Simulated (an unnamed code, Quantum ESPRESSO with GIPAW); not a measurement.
# Solid-state NMR of Cs2O by GIPAW

The task is to compute the NMR parameters of Cs2O site by site.

Program: Quantum ESPRESSO with GIPAW 8.0dev (patched build). Level of theory: DFT, PBEsol, plane-wave PAW (pslibrary 1.0.0 recipes), scalar-relativistic, GIPAW; a patched development version of the program. Results are calculated unless marked as measured.

**1. The starting structure**

Symmetry: R-3m, No. 166, trigonal system. The conventional cell has a = 4.256 Å, b = 4.256 Å, c = 18.990 Å, α = 90.00°, β = 90.00°, γ = 120.00°. Nearest to Cs lie 3 O at 2.85 Å. Nearest to O lie 6 Cs at 2.85 Å. Farther neighbours and most contacts between anions are not listed.

The cell is an entry of the Crystallography Open Database; it need not be the form that is stable at ambient conditions.

This structure had its atoms relaxed beforehand (DFT, PBEsol, plane-wave PAW (pslibrary 1.0.0 recipes), Quantum ESPRESSO with GIPAW), starting from the database entry, since shieldings follow bond lengths closely.

**2. Self-consistent run**

The shielding is a linear response of the occupied states, which this run provides. It is converged far beyond what an energy needs, since the response uses the wavefunctions themselves. No empty states are asked for: the response is solved without them. The mesh has a spacing of 0.18 Å⁻¹ at most. The PAW files were made with ld1.x from the pslibrary 1.0.0 recipes, with GIPAW reconstruction switched on (the recipe of Cs slightly mended, as the packaged one fails to give a sound file).

run_scf.py reads:

```python
from ase import Atoms
from ase.calculators.espresso import Espresso, EspressoProfile

atoms = Atoms(
    ['Cs', 'Cs', 'O'],
    cell=[
        [2.12800000, 1.22860137, 6.33000000],
        [-2.12800000, 1.22860137, 6.33000000],
        [0.00000000, -2.45720275, 6.33000000],
    ],
    scaled_positions=[
        [0.74245073, 0.74245073, 0.74245073],
        [0.25754927, 0.25754927, 0.25754927],
        [0.00000000, 0.00000000, -0.00000000],
    ],
    pbc=True,
)
atoms.calc = Espresso(
    profile=EspressoProfile(command='mpirun -np 4 pw.x -nk 4', pseudo_dir='./'),
    pseudopotentials={
        'Cs': 'Cs.pbesol-spnd-kjpaw_psl.1.0.0-gipaw.UPF',
        'O': 'O.pbesol-n-kjpaw_psl.1.0.0-gipaw.UPF',
    },
    input_data={
        'control': {'calculation': 'scf', 'prefix': 'x', 'outdir': './tmp/'},
        'system': {'ecutwfc': 55, 'ecutrho': 330, 'nbnd': 12},
        'electrons': {'conv_thr': 1.0e-10, 'mixing_beta': 0.7, 'electron_maxstep': 100},
    },
    kpts=(10, 10, 10),
    koffset=(0, 0, 0),
)
print('energy', atoms.get_potential_energy(), 'eV')
```

ASE writes espresso.pwi from it and starts pw.x, whose log goes to espresso.pwo.

espresso.pwi reads:

```
&CONTROL
   calculation      = 'scf'
   outdir           = './tmp/'
   prefix           = 'x'
   pseudo_dir       = './'
/
&SYSTEM
   nbnd             = 12
   ecutwfc          = 55
   ecutrho          = 330
   ntyp             = 2
   nat              = 3
   ibrav            = 0
/
&ELECTRONS
   electron_maxstep = 100
   conv_thr         = 1e-10
   mixing_beta      = 0.7
/
&IONS
/
&CELL
/
&FCP
/
&RISM
/
ATOMIC_SPECIES
Cs 132.90545196 Cs.pbesol-spnd-kjpaw_psl.1.0.0-gipaw.UPF
O 15.999 O.pbesol-n-kjpaw_psl.1.0.0-gipaw.UPF

K_POINTS automatic
10 10 10  0 0 0

CELL_PARAMETERS angstrom
2.12800000000000 1.22860137000000 6.33000000000000
-2.12800000000000 1.22860137000000 6.33000000000000
0.00000000000000 -2.45720275000000 6.33000000000000

ATOMIC_POSITIONS angstrom
Cs -0.0000000000 -0.0000000074 14.0991393627  
Cs -0.0000000000 -0.0000000026 4.8908606373  
O 0.0000000000 0.0000000000 0.0000000000
```

The run is started by

```
$ python run_scf.py
```

The program printed:

```text
Warning: card &CELL ignored
Warning: card &FCP ignored
Warning: card &RISM ignored

     using ibrav=0 with symmetry is DISCOURAGED, use correct ibrav instead

     bravais-lattice index     =            0
     lattice parameter (alat)  =      12.8316  a.u.
     unit-cell volume          =     670.0916 (a.u.)^3
     number of atoms/cell      =            3
     number of atomic types    =            2
     number of electrons       =        24.00
     number of Kohn-Sham states=           12
     kinetic-energy cutoff     =      55.0000  Ry
     charge density cutoff     =     330.0000  Ry
     scf convergence threshold =      1.0E-10
     mixing beta               =       0.7000
     number of iterations used =            8  plain     mixing
     Exchange-correlation= SLA-PW-PSX-PSC
                           (   1   4  10   8   0   0   0)
[...]
Cs                9.00   132.90545     Cs( 1.00)
     O                 6.00    15.99900     O ( 1.00)

     12 Sym. Ops., with inversion, found
[...]
number of k points=   116

     Number of k-points >= 100: set verbosity='high' to print them.

     Dense  grid:    67893 G-vectors     FFT dimensions: (  75,  75,  75)

     Smooth grid:    36909 G-vectors     FFT dimensions: (  64,  64,  64)

     Check: negative core charge=   -0.000001

     Initial potential from superposition of free atoms

     starting charge      23.9220, renormalised to      24.0000
     Starting wfcs are   14 randomized atomic wfcs

     Self-consistent Calculation

     iteration #  1     ecut=    55.00 Ry     beta= 0.70
     Davidson diagonalization with overlap
     ethr =  1.00E-02,  avg # of iterations =  1.0

     total energy              =    -859.02249557 Ry
     estimated scf accuracy    <       1.76557173 Ry

     iteration #  2     ecut=    55.00 Ry     beta= 0.70
     Davidson diagonalization with overlap
     ethr =  7.36E-03,  avg # of iterations =  9.2

     total energy              =    -857.87750408 Ry
     estimated scf accuracy    <      18.21724856 Ry

     iteration #  3     ecut=    55.00 Ry     beta= 0.70
     Davidson diagonalization with overlap
     ethr =  7.36E-03,  avg # of iterations =  8.2

     total energy              =    -859.85208585 Ry
     estimated scf accuracy    <       0.18740418 Ry

[...]
negative rho (up, down):  8.578E-04 0.000E+00

[...]
negative rho (up, down):  5.571E-04 0.000E+00

[...]
negative rho (up, down):  7.088E-04 0.000E+00

[...]
total energy              =    -860.14855724 Ry
[...]
iteration # 40     ecut=    55.00 Ry     beta= 0.70
     Davidson diagonalization with overlap
     ethr =  1.39E-11,  avg # of iterations =  2.0

     total energy              =    -860.14855724 Ry
     estimated scf accuracy    <          2.9E-09 Ry

     iteration # 41     ecut=    55.00 Ry     beta= 0.70
     Davidson diagonalization with overlap
     ethr =  1.19E-11,  avg # of iterations =  3.7

     End of self-consistent calculation
     [one-electron energies left out]

!    total energy              =    -860.14855724 Ry
     total all-electron energy =    -31285.465617 Ry
     estimated scf accuracy    <          2.1E-11 Ry

     The total energy is the sum of the following terms:
     one-electron contribution =     -29.45705486 Ry
     hartree contribution      =      27.74988013 Ry
     xc contribution           =     -49.60994971 Ry
     ewald contribution        =     -86.24820286 Ry
     one-center paw contrib.   =    -722.58322993 Ry

     convergence has been achieved in  41 iterations
[...]
JOB DONE.
```

Elapsed: 2.9 min, on 4 MPI ranks of Arm Neoverse V2, shared host; peak memory 0.76 GiB; 12 min of CPU time.

It converged in 41 cycles to an estimated accuracy of 2e-11 Ry, on 116 irreducible k-points.

**3. GIPAW: job nmr**

The job finds the current that a weak uniform field induces (applied as a long wave, q_gipaw) and the field that this current makes at each nucleus. On atoms with p or d valence electrons much of the paramagnetic part arises close to the nucleus, where the PAW partial waves rebuild the true states. pawproj makes the reconstruction use the PAW data sets' own projectors.

nmr.in reads:

```
&inputgipaw
  job = 'nmr'
  prefix = 'x'
  tmp_dir = './tmp/'
  restart_mode = 'from_scratch'
  verbosity = 'low'
  q_gipaw = 0.01
  spline_ps = .true.
  conv_threshold = 1.0d-11
  use_nmr_macroscopic_shape = .false.
  pawproj(1) = .true.
  pawproj(2) = .true.
/
```

The run is started by

```
$ mpirun -np 4 gipaw.x -in nmr.in > nmr.out
```

The program printed:

```text
[banner, memory and clock lines left out]
[a note of our patched build left out]

     Parallelizing q-star over 1 images

     IMPORTANT: XC functional enforced from input :
     Exchange-correlation= PBESOL
                           (   1   4  10   8   0   0   0)
     Any further DFT definition will be discarded
     Please, verify this is what you really want

     Check: negative core charge=   -0.000001
[...]
projs nearly linearly dependent: l=0  n1,n2= 1, 2  s=  0.99599683
[...]
WARNING: some symmetry operations do not permute x, y and z, so the susceptibility and the shape term are
     wrong: all shieldings move alike (in wurtzite BN nosym gave 13 and 6 ppm more at 3 and 6 points an axis).
     Run pw.x with nosym, and raise the mesh until the susceptibility stays

     alpha_pv=     43.2594 eV

     spline_ps is .false., expect some extrapolation errors

     q-space interpolation up to    66.00 Rydberg

     GIPAW job: nmr
     NMR macroscopic correction: no
[...]
Computing the magnetic susceptibility     isolve=0    ethr=  0.1000E-10
     Starting from scratch
     k-point #    1 of   116      pool #  1    cpu time:       0.8
[...]
End of magnetic susceptibility calculation

     f-sum rule (1st term):
           -27.4240         -0.0000          0.0000
            -0.0000        -27.4240         -0.0000
             0.0000         -0.0000        -27.4253

     f-sum rule (2nd term):
             0.0973         -0.0000         -0.0000
             0.0000          0.0973          0.0000
             0.0000          0.0000          0.0986

     f-sum rule (should be   -27.3261):
           -27.3267         -0.0000          0.0000
            -0.0000        -27.3267         -0.0000
             0.0000         -0.0000        -27.3267

[... susceptibilities left out ...]
     Contributions to the NMR chemical shifts: -------------------------------

     Macroscopic shape contribution in ppm:                    0.00
             0.0000          0.0000          0.0000
             0.0000          0.0000          0.0000
             0.0000          0.0000          0.0000

     Core contribution in ppm:

     Atom  1  Cs  pos: ( -0.000000 -0.000000  2.076397)  core sigma:        5983.18
     Atom  2  Cs  pos: ( -0.000000 -0.000000  0.720283)  core sigma:        5983.18
     Atom  3  O   pos: (  0.000000  0.000000  0.000000)  core sigma:         270.50

     Bare contribution in ppm:

     Atom  1  Cs  pos: ( -0.000000 -0.000000  2.076397)  bare sigma:          83.92
[...]
Atom  2  Cs  pos: ( -0.000000 -0.000000  0.720283)  bare sigma:          83.92
[...]
Atom  3  O   pos: (  0.000000  0.000000  0.000000)  bare sigma:        -173.77
[...]
Diamagnetic contribution in ppm:

     Atom  1  Cs  pos: ( -0.000000 -0.000000  2.076397)  dia sigma:         -22.50
[...]
Atom  2  Cs  pos: ( -0.000000 -0.000000  0.720283)  dia sigma:         -22.50
[...]
Atom  3  O   pos: (  0.000000  0.000000  0.000000)  dia sigma:          16.69
[...]
Paramagnetic contribution in ppm:

     Atom  1  Cs  pos: ( -0.000000 -0.000000  2.076397)  para sigma:       -3509.25
[...]
Atom  2  Cs  pos: ( -0.000000 -0.000000  0.720283)  para sigma:       -3509.25
[...]
Atom  3  O   pos: (  0.000000  0.000000  0.000000)  para sigma:        -432.86
[...]
Paramagnetic US occ-occ contribution in ppm:

     Atom  1  Cs  pos: ( -0.000000 -0.000000  2.076397)  para_oo sigma:          -2.90
[...]
Atom  2  Cs  pos: ( -0.000000 -0.000000  0.720283)  para_oo sigma:          -2.90
[...]
Atom  3  O   pos: (  0.000000  0.000000  0.000000)  para_oo sigma:           1.86
[...]
Paramagnetic US L_R Q_R contribution in ppm:

     Atom  1  Cs  pos: ( -0.000000 -0.000000  2.076397)  para_lq sigma:        2662.39
[...]
Atom  2  Cs  pos: ( -0.000000 -0.000000  0.720283)  para_lq sigma:        2662.39
[...]
Atom  3  O   pos: (  0.000000  0.000000  0.000000)  para_lq sigma:        -245.64
[...]
Total NMR chemical shifts in ppm: ---------------------------------------
     (adopting the Simpson convention for anisotropy and asymmetry)-----------

     Atom  1  Cs  pos: ( -0.000000 -0.000000  2.076397)  Total sigma:        5194.84
          5238.2113         -0.0000         -0.0000
             0.0000       5238.2113         -0.0000
            -0.0000         -0.0000       5108.0961

     Cs      1    anisotropy:   -130.12    eta:    0.0000
[...]
Atom  2  Cs  pos: ( -0.000000 -0.000000  0.720283)  Total sigma:        5194.84
[... its tensor is left out ...]
     Atom  3  O   pos: (  0.000000  0.000000  0.000000)  Total sigma:        -563.21
          -552.1936         -0.0000         -0.0000
            -0.0000       -552.1936         -0.0000
             0.0000         -0.0000       -585.2506

     O       3    anisotropy:    -33.06    eta:    0.0000
[...]
```

It took 20 min on 4 MPI ranks; peak memory 0.51 GiB; 80 min of CPU time.

The f-sum rule is met to 6.0e-4 of 27.3 (0.002 %). Converged shieldings require that this miss be small, but a small miss does not prove them. gipaw.x warns that with these symmetry operations the susceptibility and the shape term are unreliable; the other terms are not touched.

From the symmetric part of each tensor, with principal values σ11 ≤ σ22 ≤ σ33: σ_iso is their mean, the span is σ33 − σ11 and the skew 3(σ_iso − σ22)/span. (gipaw.x prints an anisotropy in another convention.)

```tsv
site	atom no.	atoms in cell	σ_iso (ppm)	span (ppm)	skew
Cs	1	2	5195	130	-1.00
O	3	1	-563.2	33.1	-1.00
```

The macroscopic shape term is switched off. For a spherical sample the valence susceptibility of this run would add about 5 ppm to every site, a rough estimate, since the susceptibility converges slowly and lacks part of the PAW terms, above all in hexagonal and trigonal cells. Differences within the crystal don't depend on it, but shieldings of different compounds can't be compared to better than a few ppm without it.

An axis of order three or more runs through Cs and O, so two principal values coincide and the skew is ±1. In this run the largest span among the lighter atoms is that of O (site symmetry -3m), with principal values -585.3, -552.2 and -552.2 ppm.

How the isotropic values are made up (ppm). The core part is that of the free atom's core; bare is the current of the smooth valence states; the last two are what the PAW spheres add to the diamagnetic and the paramagnetic current:

```tsv
site	core	bare	reconstruction, dia	reconstruction, para
Cs	5983.2	83.9	-22.5	-849.8
O	270.5	-173.8	16.7	-676.6
```

(Continued in part 2 of 2.)

[Banner, clock, file and message-heading lines were taken out of the pw.x and gipaw.x logs.]

[Logs are printed without paths, hosts, clocks, repeated set-up lines and the standing remarks that a program may print on its own settings, such as how far it seeks lower states.]

[Hosts, paths, dates, database ids (printed as entryN), source tags and the programs' standing remarks are cut or masked in the printed files.]

[Where no reference line passes its bar on scatter, no shift is given, so a measured shift of this compound may stand uncompared.]
